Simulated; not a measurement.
# HfO2 (Fm-3m): modes against biaxial strain in the (001) plane, part 2 of 3

Aim: how do the optical modes of HfO2 (Fm-3m) shift and split under this strain?

DFT LDA, scalar-relativistic, plane waves, PAW; PAW set soft_1.

So far. Step 4 (Tight relaxation): The forces vanish by symmetry and the pressure is 0.001 GPa, within the tolerances set. The cell now holds 10.43 Å³/atom.

## (5) Zone-centre response at rest

The modes at rest are the reference of the series, and the response to a field gives the dielectric tensor and the Born charges.

Input file input.yaml:

```yaml
crystal:
  lattice:
    - [0.0, 2.5008662498, 2.5008662498]
    - [2.5008662498, 0.0, 2.5008662498]
    - [2.5008662498, 2.5008662498, 0.0]
  atoms:
    - { symbol: O, position: [0.25, 0.25, 0.25] }
    - { symbol: O, position: [0.75, 0.75, 0.75] }
    - { symbol: Hf, position: [0.0, 0.0, 0.0] }
kpoints:
  mp_grid: { grid: [8, 8, 8] }
hamiltonian:
  xc: lda
  pseudopotentials: { kind: paw, paw: { folder: soft_1 }, xc_functional: pbe }
scf:
  occupations: { method: fixed }
output:
  eigenvalues: true
phonons:
  method: dfpt
  dielectric: true
  rigid_motions: translations
```

Command:

```console
> dft run input.yaml --threads 8 --pin off --max-ram 20480MiB --backend cpu --events-out ev --progress --plain --runs-dir out
```

Numbers of over 12 decimals in the logs are rounded to 6 here.

Output:

```text
[...]
Crystal: 3 atoms, lattice volume = 31.282 Å³
Basis set: ecut = 420 eV, 609 PW (Γ), exchange–correlation on 48×48×48 points (8 copies of the dense FFT grid, shifted against one another)
Bands: 23, of which v1, the nominal top of the filled ones, is band 19 counted from 1 (18 counted from 0)
Symmetry: 48 space group operations
k-points: 95 of 512 (irreducible under 4 space group operations, time reversal used)
[...]
SCF iter   1: F=—  HF=-16594.311840 eV  |F-HF|=—  |Δ(HF+E_count)|=         —  Δρ=9.06e-2  dr2=1.96e0  ethr=3.10e-3  ⟨swp⟩=4.0  Hψ=7195  notcnv=0  defer=184
[...]
SCF iter   9: F=-16593.620059 eV  HF=-16593.620059 eV  |F-HF|=4.73e-11  |Δ(HF+E_count)|=  7.28e-11  Δρ=2.46e-7  dr2=2.03e-11  ethr=1.00e-12  ⟨swp⟩=8.4  Hψ=15007  notcnv=0
SCF 1 converged in 9 iterations: F = -16593.620059 eV  dr2 = 2.03e-11
[...]
DFPT response loops at Γ: preconditioner auto → none (the input reference at scf.mixing.eps_inf says where Resta's filter doesn't serve); β = 0.50; Broyden in place of MSR1
SCF converged after 9 iterations
Free energy (F): -16593.620059 eV
[...]
Internal energy: -16593.620059 eV  (E = F + TS)
E sigma→0 (E₀):  -16593.620059 eV
Fermi energy:    15.224507 eV
[...]
--- Band table (eV; the first three rows and the last of 95) ---
  k-point 0: bands = [... 15 lower, 9.4991, 14.5762, 14.5762, 14.5762, 18.9887, 18.9887, 21.1487, 26.0868]
  k-point 1: bands = [... 15 lower, 9.9831, 14.1086, 14.2603, 14.2603, 19.3145, 19.3145, 21.7498, 25.3066]
  k-point 2: bands = [... 15 lower, 11.0678, 13.1688, 13.7064, 13.7064, 19.7912, 19.7912, 22.3357, 24.7326]
  k-point 94: bands = [... 15 lower, 12.5106, 12.5106, 13.6795, 14.9995, 20.0084, 20.3684, 22.5864, 22.5864]
--- Phonons (Γ-DFPT): 2 representative perturbations + reference, on 95 of 512 k-points (Σ response iterations 9) ---
  k mesh reduced under 4 symmetry operations, with k and −k counted as one. Each operation leaves every solved perturbation unchanged. A smaller set is not considered because the run solves the response to a homogeneous field
  ASR residual: 1.094e-4 → 0.000e0 eV/Å²; symmetrization residual: 6.272e-7 eV/Å²
  ASR residual per site (eV/Å²): 2.95e-5 2.95e-5 1.09e-4
  Γ frequencies (cm⁻¹): 0.00 0.00 0.00 248.35 248.35 248.35 596.47 596.47 596.47
  ε∞ (high-frequency dielectric tensor):
        5.395184    -0.000000    -0.000000
        0.000000     5.395184     0.000000
       -0.000000    -0.000000     5.395184
  ε⁰ (static dielectric tensor: ions relaxed, cell fixed):
       34.759922     0.000000     0.000000
        0.000000    34.759922     0.000000
        0.000000     0.000000    34.759922
  ε⁰ − ε∞ (ionic part):
       29.364738     0.000000     0.000000
        0.000000    29.364738     0.000000
        0.000000     0.000000    29.364738
  softest optical mode at Γ: 248.35 cm⁻¹; the repairs (sum rule, projections) moved no ω² at Γ by more than (0.77 cm⁻¹)²
  Born effective charges Z* (e; rows j = field, columns β = displacement):
    site 0:
        -2.79476    0.00000   -0.00000
         0.00000   -2.79476   -0.00000
         0.00000    0.00000   -2.79476
    site 1:
        -2.79476    0.00000   -0.00000
        -0.00000   -2.79476   -0.00000
         0.00000    0.00000   -2.79476
    site 2:
         5.58953   -0.00000    0.00000
        -0.00000    5.58953    0.00000
         0.00000   -0.00000    5.58953
  Z* charge neutrality: 2.382e-5 e pre-enforcement
  k-mesh period / interband length: 28.3 Å / 1.35 Å = 20.98 at k = (0.0000, 0.0000, 0.0000), direct gap 4.413 eV — 14 or more, which is no proof of convergence
  optical modes at Γ without the LO–TO term, one row a degenerate level:
      ω (cm⁻¹)  modes    IR ((D/Å)²/amu)
        248.35      3            79.6941
        596.47      3             0.0000
  optical modes at Γ + LO–TO along q̂ = [1.0000, 0.0000, 0.0000]:
      ω (cm⁻¹)  modes    IR ((D/Å)²/amu)
        248.35      2            53.1294
        596.47      3             0.0000
        630.38      1            26.5647
  optical modes at Γ + LO–TO along q̂ = [0.0000, 1.0000, 0.0000]:
      ω (cm⁻¹)  modes    IR ((D/Å)²/amu)
        248.35      2            53.1294
        596.47      3             0.0000
        630.38      1            26.5647
  optical modes at Γ + LO–TO along q̂ = [0.0000, 0.0000, 1.0000]:
      ω (cm⁻¹)  modes    IR ((D/Å)²/amu)
        248.35      2            53.1294
        596.47      3             0.0000
        630.38      1            26.5647
```

Elapsed: 11 s, on 8 threads of Arm Neoverse N1, shared host; peak memory 0.58 GiB; 71 s of CPU time.

Numbers from this step:

```
sum-rule residual before enforcement                    : 1.09e-4 eV/Å²
miss of the charge sum rule                             : 2.38e-5 e
point group                                             : m-3m
highest optical mode at the zone centre (no LO-TO term) : 596.5 cm⁻¹
lowest optical zone-centre mode                         : 248.3 cm⁻¹
mean high-frequency dielectric constant                 : 5.395
largest Born charge (third of the trace)                : 5.590 e
mean static dielectric constant                         : 34.76
top of the zone-centre spectrum with the field          : 630.4 cm⁻¹
```

Without the LO-TO term. Patterns of degenerate modes are one choice out of their space. The modes at Γ (shares of kinetic energy by element, %):

```csv
mode,frequency (cm⁻¹),symmetry,O %,Hf %
1,0.0,acoustic,15,85
2,0.0,acoustic,15,85
3,0.0,acoustic,15,85
4,248.3,T1u,85,15
5,248.3,T1u,85,15
6,248.3,T1u,85,15
7,596.5,T2g,100,0
8,596.5,T2g,100,0
9,596.5,T2g,100,0
```

Displacements in mode 6 (248.3 cm⁻¹), the largest set to 1:
```
O1   0.00 -0.43  1.00
O2   0.00 -0.43  1.00
Hf3  0.00  0.08 -0.18
```

Displacements in mode 9 (596.5 cm⁻¹), the largest set to 1:
```
O1   0.00 -0.06  1.00
O2   0.00  0.06 -1.00
Hf3  0.00  0.00  0.00
```

Optical modes at the zone centre, without and with the macroscopic field of the longitudinal modes; each column is sorted by frequency, so a row need not hold one and the same mode. Modes with and without the field, by row:

```csv
rank among optical modes,no field (cm⁻¹),"q along (1, 0, 0) (cm⁻¹)"
1,248.3,248.3
2,248.3,248.3
3,248.3,596.5
4,596.5,596.5
5,596.5,596.5
6,596.5,630.4
```

Born charge (rows field, columns displacement) (e), principal values of the symmetric part by kind of site:

```csv
atom,atoms with these values,low,middle,high,mean
O1,2,-2.79,-2.79,-2.79,-2.79
Hf3,1,5.59,5.59,5.59,5.59
```

In full for O1:

```
-2.79  0.00  0.00
 0.00 -2.79  0.00
 0.00  0.00 -2.79
```

High-frequency dielectric tensor:

```
5.40 0.00 0.00
0.00 5.40 0.00
0.00 0.00 5.40
```

Static dielectric tensor (ions relaxed, fixed cell):

```
34.76  0.00  0.00
 0.00 34.76  0.00
 0.00  0.00 34.76
```

Transverse modes. Lines of the infrared spectrum (strongest = 100):

```csv
position (cm⁻¹),label,relative intensity
248,T1u,100
596,T2g,0.0
```

Before it was imposed, the acoustic sum rule was missed by 1.1e-4 eV/Å² and the charge sum rule by 2.4e-5 e. Small misses are needed for a sound result but don't prove that mesh and cutoff are converged. The lowest optical mode is real, 248 cm⁻¹.

## (6) A member of the series: biaxial strain of +4 % in the (001) plane

The cell takes a biaxial strain of +4 % in the (001) plane. The strained lengths are held, while the rest of the cell and the atoms relax.

input.yaml, the sections that differ from step 5:

```yaml
crystal:
  lattice:
    - [0.0, 2.6009008998, 2.4741204212]
    - [2.6009008998, 0.0, 2.4741204212]
    - [2.6009008998, 2.6009008998, 0.0]
  atoms:
    - { symbol: O, position: [0.25, 0.25, 0.25] }
    - { symbol: O, position: [0.75, 0.75, 0.75] }
    - { symbol: Hf, position: [0.0, 0.0, 0.0] }
  conventional_axes: [[-1, 1, 1], [1, -1, 1], [1, 1, -1]]
output:
  forces: true
  stress: true
  eigenvalues: true
relax:
  adjacent_minimum: "off"
  f_tol: 0.001
  max_steps: 60
  cell: { stress_tol: 0.01, fix: [a, b, gamma] }
# kpoints, hamiltonian, scf: as in step 5
# phonons: removed
```

Output:

```text
[...]
Crystal: 3 atoms, lattice volume = 33.473 Å³
Basis set: ecut = 420 eV, 645 PW (Γ)
Bands: 23, of which v1, the nominal top of the filled ones, is band 19 counted from 1 (18 counted from 0)
Symmetry: 16 space group operations
[...]
k-points: 59 of 512
[...]
--- Relaxed structure (5 steps of the walk, 5 accepted, 2 SCFs on fresh bases) ---
[...]
cell:  # Å, volume = 33.3702 Å³
    - [0.0, 2.6009008998, 2.466503]
    - [2.6009008998, 0, 2.466503]
    - [2.6009008998, 2.6009008998, 0]
  atoms:
    - { symbol: O, position: [0.250000, 0.250000, 0.25] }
    - { symbol: O, position: [0.750000, 0.750000, 0.750000] }
    - { symbol: Hf, position: [0, 0, 0] }
[key lines of the parts left out:]
SCF converged after 5 iterations
Free energy (F): -16593.423264 eV
Fermi energy:    14.376362 eV
P = ⅓ Tr σ = -15.7812 GPa (-157.812 kbar)
```

Wall time 5.2 s (8 threads); peak memory 0.38 GiB; 30 s of CPU time.

Relaxation path:

```csv
step,energy less that of the first step (eV),largest force component (eV/Å),pressure (GPa),volume (Å³)
1,0.0000,0.0000,-16.45,33.47
2,-0.0010,0.0000,-15.17,33.28
3,-0.0010,0.0000,-15.78,33.37
4,-0.0010,0.0000,-15.77,33.37
5*,-0.0005,0.0000,-15.80,33.37
6,-0.0005,0.0000,-15.78,33.37
7*,-0.0004,0.0000,-15.78,33.37
```

Relaxation steps marked * repeat the geometry before them on a plane-wave basis chosen anew for their cell, so energy and pressure can jump there.

Forces are held to the 16 operations that the run works with; a distortion that breaks them can't arise in this run.

```csv
"conventional cell, symmetrised",before,after,change
a (Å),3.678,3.678,+0.0 %
b (Å),3.678,3.678,+0.0 %
c (Å),4.948,4.933,-0.3 %
volume (Å³/atom),11.16,11.12,-0.3 %
```

Final coordinates:

```xyz
3
Lattice="0.0000 2.6009 2.4665 2.6009 0.0000 2.4665 2.6009 2.6009 0.0000" Properties=species:S:1:pos:R:3 pbc="T T T"
O     1.3005    1.3005    1.2333
O     3.9014    3.9014    3.6998
Hf    0.0000    0.0000    0.0000
```

Numbers from this step:

| Property | Result |
| --- | --- |
| pressure | -15.78 GPa |
| gap on the k-mesh | 2.955 eV |
| volume per atom | 11.12 Å³ |

The forces vanish by symmetry.

## (7) Zone-centre modes of the member: biaxial strain of +4 % in the (001) plane

The zone-centre modes follow for biaxial strain of +4 % in the (001) plane, with the response to a field.

input.yaml, the sections that differ from step 6:

```yaml
crystal:
  lattice:
    - [0.0, 2.6009008998, 2.4665028125]
    - [2.6009008998, 0.0, 2.4665028125]
    - [2.6009008998, 2.6009008998, 0.0]
  atoms:
    - { symbol: O, position: [0.25, 0.25, 0.25] }
    - { symbol: O, position: [0.75, 0.75, 0.75] }
    - { symbol: Hf, position: [0.0, 0.0, 0.0] }
output:
  eigenvalues: true
phonons:
  method: dfpt
  dielectric: true
  rigid_motions: translations
# kpoints, hamiltonian, scf: as in step 6
# relax: removed
```

Output:

```text
[...]
Crystal: 3 atoms, lattice volume = 33.370 Å³
Basis set: ecut = 420 eV, 645 PW (Γ), exchange–correlation on 60×60×60 points (8 copies of the dense FFT grid, shifted against one another)
Bands: 23, of which v1, the nominal top of the filled ones, is band 19 counted from 1 (18 counted from 0)
Symmetry: 16 space group operations
k-points: 260 of 512 (irreducible under 1 space group operation, time reversal used)
[...]
SCF iter   1: F=—  HF=-16594.103062 eV  |F-HF|=—  |Δ(HF+E_count)|=         —  Δρ=9.08e-2  dr2=2.04e0  ethr=3.10e-3  ⟨swp⟩=4.0  Hψ=19590  notcnv=0  defer=515
[...]
SCF iter   9: F=-16593.423265 eV  HF=-16593.423265 eV  |F-HF|=3.64e-12  |Δ(HF+E_count)|=  4.47e-10  Δρ=5.58e-7  dr2=3.55e-11  ethr=1.00e-12  ⟨swp⟩=8.3  Hψ=40420  notcnv=0
SCF 1 converged in 9 iterations: F = -16593.423265 eV  dr2 = 3.55e-11
[...]
NSCF: frozen V_eff on 3 k-points
[...]
SCF converged after 9 iterations
Free energy (F): -16593.423265 eV
[...]
Internal energy: -16593.423265 eV  (E = F + TS)
E sigma→0 (E₀):  -16593.423265 eV
Fermi energy:    14.376361 eV
[...]
--- Band table (eV; the first three rows and the last of 260) ---
  k-point 0: bands = [... 15 lower, 8.7190, 13.1451, 13.1451, 13.8544, 17.3314, 17.6981, 19.5705, 23.9797]
  k-point 1: bands = [... 15 lower, 9.1159, 12.7419, 12.8731, 13.4868, 17.6576, 17.9795, 20.1358, 23.3224]
  k-point 2: bands = [... 15 lower, 10.0738, 11.9188, 12.4063, 12.8191, 18.2008, 18.3331, 20.7320, 22.7904]
  k-point 259: bands = [... 15 lower, 10.9052, 11.2734, 12.1238, 12.2164, 18.2134, 18.4241, 20.6237, 22.6195]
[...]
k mesh reduced under 1 symmetry operation, with k and −k counted as one. Each operation leaves every solved perturbation unchanged. A smaller set is not considered because the run solves the response to a homogeneous field
  ASR residual: 6.090e-5 → 0.000e0 eV/Å²; symmetrization residual: 5.602e-6 eV/Å²
  ASR residual per site (eV/Å²): 2.71e-5 2.71e-5 6.09e-5
  Γ frequencies (cm⁻¹): 0.00 0.00 0.00 164.63 164.63 185.53 505.28 505.28 600.03
  ε∞ (high-frequency dielectric tensor):
        5.584285     0.000000     0.000000
        0.000000     5.584285     0.000000
        0.000000     0.000000     5.221168
  ε⁰ (static dielectric tensor: ions relaxed, cell fixed):
       70.608047     0.000000    -0.000000
        0.000000    70.608047     0.000000
       -0.000000     0.000000    50.118128
  ε⁰ − ε∞ (ionic part):
       65.023762     0.000000    -0.000000
        0.000000    65.023762     0.000000
       -0.000000     0.000000    44.896960
[...]
Born effective charges Z* (e; rows j = field, columns β = displacement):
    site 0:
        -2.84726    0.00000    0.00000
         0.00000   -2.84726    0.00000
         0.00000   -0.00000   -2.66641
    site 1:
        -2.84726    0.00000    0.00000
         0.00000   -2.84726   -0.00000
         0.00000    0.00000   -2.66641
    site 2:
         5.69452    0.00000    0.00000
         0.00000    5.69452    0.00000
         0.00000    0.00000    5.33281
  Z* charge neutrality: 2.705e-5 e pre-enforcement
[...]
optical modes at Γ without the LO–TO term, one row a degenerate level:
      ω (cm⁻¹)  modes    IR ((D/Å)²/amu)
        164.63      2            55.1440
        185.53      1            24.1806
        505.28      2             0.0000
        600.03      1             0.0000
  optical modes at Γ + LO–TO along q̂ = [1.0000, 0.0000, 0.0000]:
      ω (cm⁻¹)  modes    IR ((D/Å)²/amu)
        164.63      1            27.5720
        185.53      1            24.1806
        505.28      2             0.0000
        585.38      1            27.5720
        600.03      1             0.0000
  optical modes at Γ + LO–TO along q̂ = [0.0000, 1.0000, 0.0000]:
      ω (cm⁻¹)  modes    IR ((D/Å)²/amu)
        164.63      1            27.5720
        185.53      1            24.1806
        505.28      2             0.0000
        585.38      1            27.5720
        600.03      1             0.0000
  optical modes at Γ + LO–TO along q̂ = [0.0000, 0.0000, 1.0000]:
      ω (cm⁻¹)  modes    IR ((D/Å)²/amu)
        164.63      2            55.1440
        505.28      2             0.0000
        574.83      1            24.1806
        600.03      1             0.0000
```

Wall time 45 s (8 threads); peak memory 1.1 GiB; 5.2 min of CPU time.

This step gave:

| Property | Result |
| --- | --- |
| sum-rule residual before enforcement | 6.09e-5 eV/Å² |
| miss of the charge sum rule | 2.70e-5 e |
| point group | 4/mmm |
| highest optical mode at the zone centre (no LO-TO term) | 600.0 cm⁻¹ |
| lowest optical zone-centre mode | 164.6 cm⁻¹ |
| mean high-frequency dielectric constant | 5.463 |
| largest Born charge (third of the trace) | 5.574 e |
| mean static dielectric constant | 63.78 |
| top of the zone-centre spectrum with the field | 600.0 cm⁻¹ |

Without the LO-TO term. Patterns of degenerate modes are one choice out of their space. Modes at Γ, with each element's share of the kinetic energy:

```csv
mode,frequency (cm⁻¹),symmetry,O %,Hf %
1,0.0,acoustic,15,85
2,0.0,acoustic,15,85
3,0.0,acoustic,15,85
4,164.6,Eu,85,15
5,164.6,Eu,85,15
6,185.5,A2u,85,15
7,505.3,Eg,100,0
8,505.3,Eg,100,0
9,600.0,B1g,100,0
```

Displacements in mode 5 (164.6 cm⁻¹), the largest set to 1:
```
O1   1.00 -0.34  0.00
O2   1.00 -0.34  0.00
Hf3 -0.18  0.06  0.00
```

Displacements in mode 8 (505.3 cm⁻¹), the largest set to 1:
```
O1  -1.00  0.00  0.00
O2   1.00  0.00  0.00
Hf3  0.00  0.00  0.00
```

Transverse modes. Infrared lines, with heights relative to the strongest:

```csv
position (cm⁻¹),label,relative intensity
165,Eu,100
186,A2u,44
505,Eg,0.0
600,B1g,0.0
```

Without the LO-TO term the lowest optical mode is real, 165 cm⁻¹, and the highest lies at 600.0 cm⁻¹.

## (8) A member of the series: biaxial strain of -4 % in the (001) plane

The cell takes a biaxial strain of -4 % in the (001) plane. The strained lengths are held, while the rest of the cell and the atoms relax.

input.yaml, the sections that differ from step 7:

```yaml
crystal:
  lattice:
    - [0.0, 2.4008315998, 2.5336216773]
    - [2.4008315998, 0.0, 2.5336216773]
    - [2.4008315998, 2.4008315998, 0.0]
  atoms:
    - { symbol: O, position: [0.25, 0.25, 0.25] }
    - { symbol: O, position: [0.75, 0.75, 0.75] }
    - { symbol: Hf, position: [0.0, 0.0, 0.0] }
  conventional_axes: [[-1, 1, 1], [1, -1, 1], [1, 1, -1]]
output:
  forces: true
  stress: true
  eigenvalues: true
relax:
  adjacent_minimum: "off"
  f_tol: 0.001
  max_steps: 60
  cell: { stress_tol: 0.01, fix: [a, b, gamma] }
# kpoints, hamiltonian, scf: as in step 7
# phonons: removed
```

Output:

```text
[...]
Crystal: 3 atoms, lattice volume = 29.208 Å³
Basis set: ecut = 420 eV, 561 PW (Γ)
Bands: 23, of which v1, the nominal top of the filled ones, is band 19 counted from 1 (18 counted from 0)
Symmetry: 16 space group operations
[...]
k-points: 59 of 512
[...]
--- Relaxed structure (6 steps of the walk, 6 accepted, 2 SCFs on fresh bases) ---
[...]
cell:  # Å, volume = 29.3491 Å³
    - [0.0, 2.4008315998, 2.545898]
    - [2.4008315998, 0, 2.545898]
    - [2.4008315998, 2.4008315998, 0]
  atoms:
    - { symbol: O, position: [0.250000, 0.250000, 0.250000] }
    - { symbol: O, position: [0.750000, 0.750000, 0.750000] }
    - { symbol: Hf, position: [0, 0, 0] }
[key lines of the parts left out:]
SCF converged after 6 iterations
Free energy (F): -16593.391570 eV
Fermi energy:    16.808355 eV
P = ⅓ Tr σ = 20.7200 GPa (207.200 kbar)
```

Run time: 5.9 s. Hardware: 8 threads; peak memory 0.37 GiB.

The steps of the relaxation:

```csv
step,energy less that of the first step (eV),largest force component (eV/Å),pressure (GPa),volume (Å³)
1,0.0000,0.0000,22.49,29.21
2,-0.0001,0.0000,19.91,29.41
3,-0.0007,0.0000,20.70,29.35
4,-0.0007,0.0000,20.71,29.35
5*,-0.0015,0.0000,20.76,29.35
6,-0.0015,0.0000,20.73,29.35
7,-0.0015,0.0000,20.72,29.35
8*,-0.0015,0.0000,20.72,29.35
```

Relaxation steps marked * repeat the geometry before them on a plane-wave basis chosen anew for their cell, so energy and pressure can jump there.

Forces are held to the 16 operations that the run works with; a distortion that breaks them can't arise in this run.

```csv
"conventional cell, symmetrised",before,after,change
a (Å),3.395,3.395,-0.0 %
b (Å),3.395,3.395,-0.0 %
c (Å),5.067,5.092,+0.5 %
volume (Å³/atom),9.74,9.78,+0.5 %
```

The relaxed structure:

```
O Hf
1.0
     0.00000    2.40083    2.54590
     2.40083    0.00000    2.54590
     2.40083    2.40083    0.00000
O Hf
2 1
Cartesian
  1.2004 1.2004 1.2729
  3.6012 3.6012 3.8188
  0.0000 0.0000 0.0000
```

This step gave:

- pressure: 20.72 GPa
- gap on the k-mesh: 3.065 eV
- volume per atom: 9.783 Å³

The forces vanish by symmetry.

[end of part 2 of 3]

[Logs are printed without paths, hosts, clocks, repeated set-up lines and the standing remarks that a program may print on its own settings, such as how far it seeks lower states.]

[Hosts, paths, dates, database ids (printed as entryN), source tags and the programs' standing remarks are cut or masked in the printed files.]
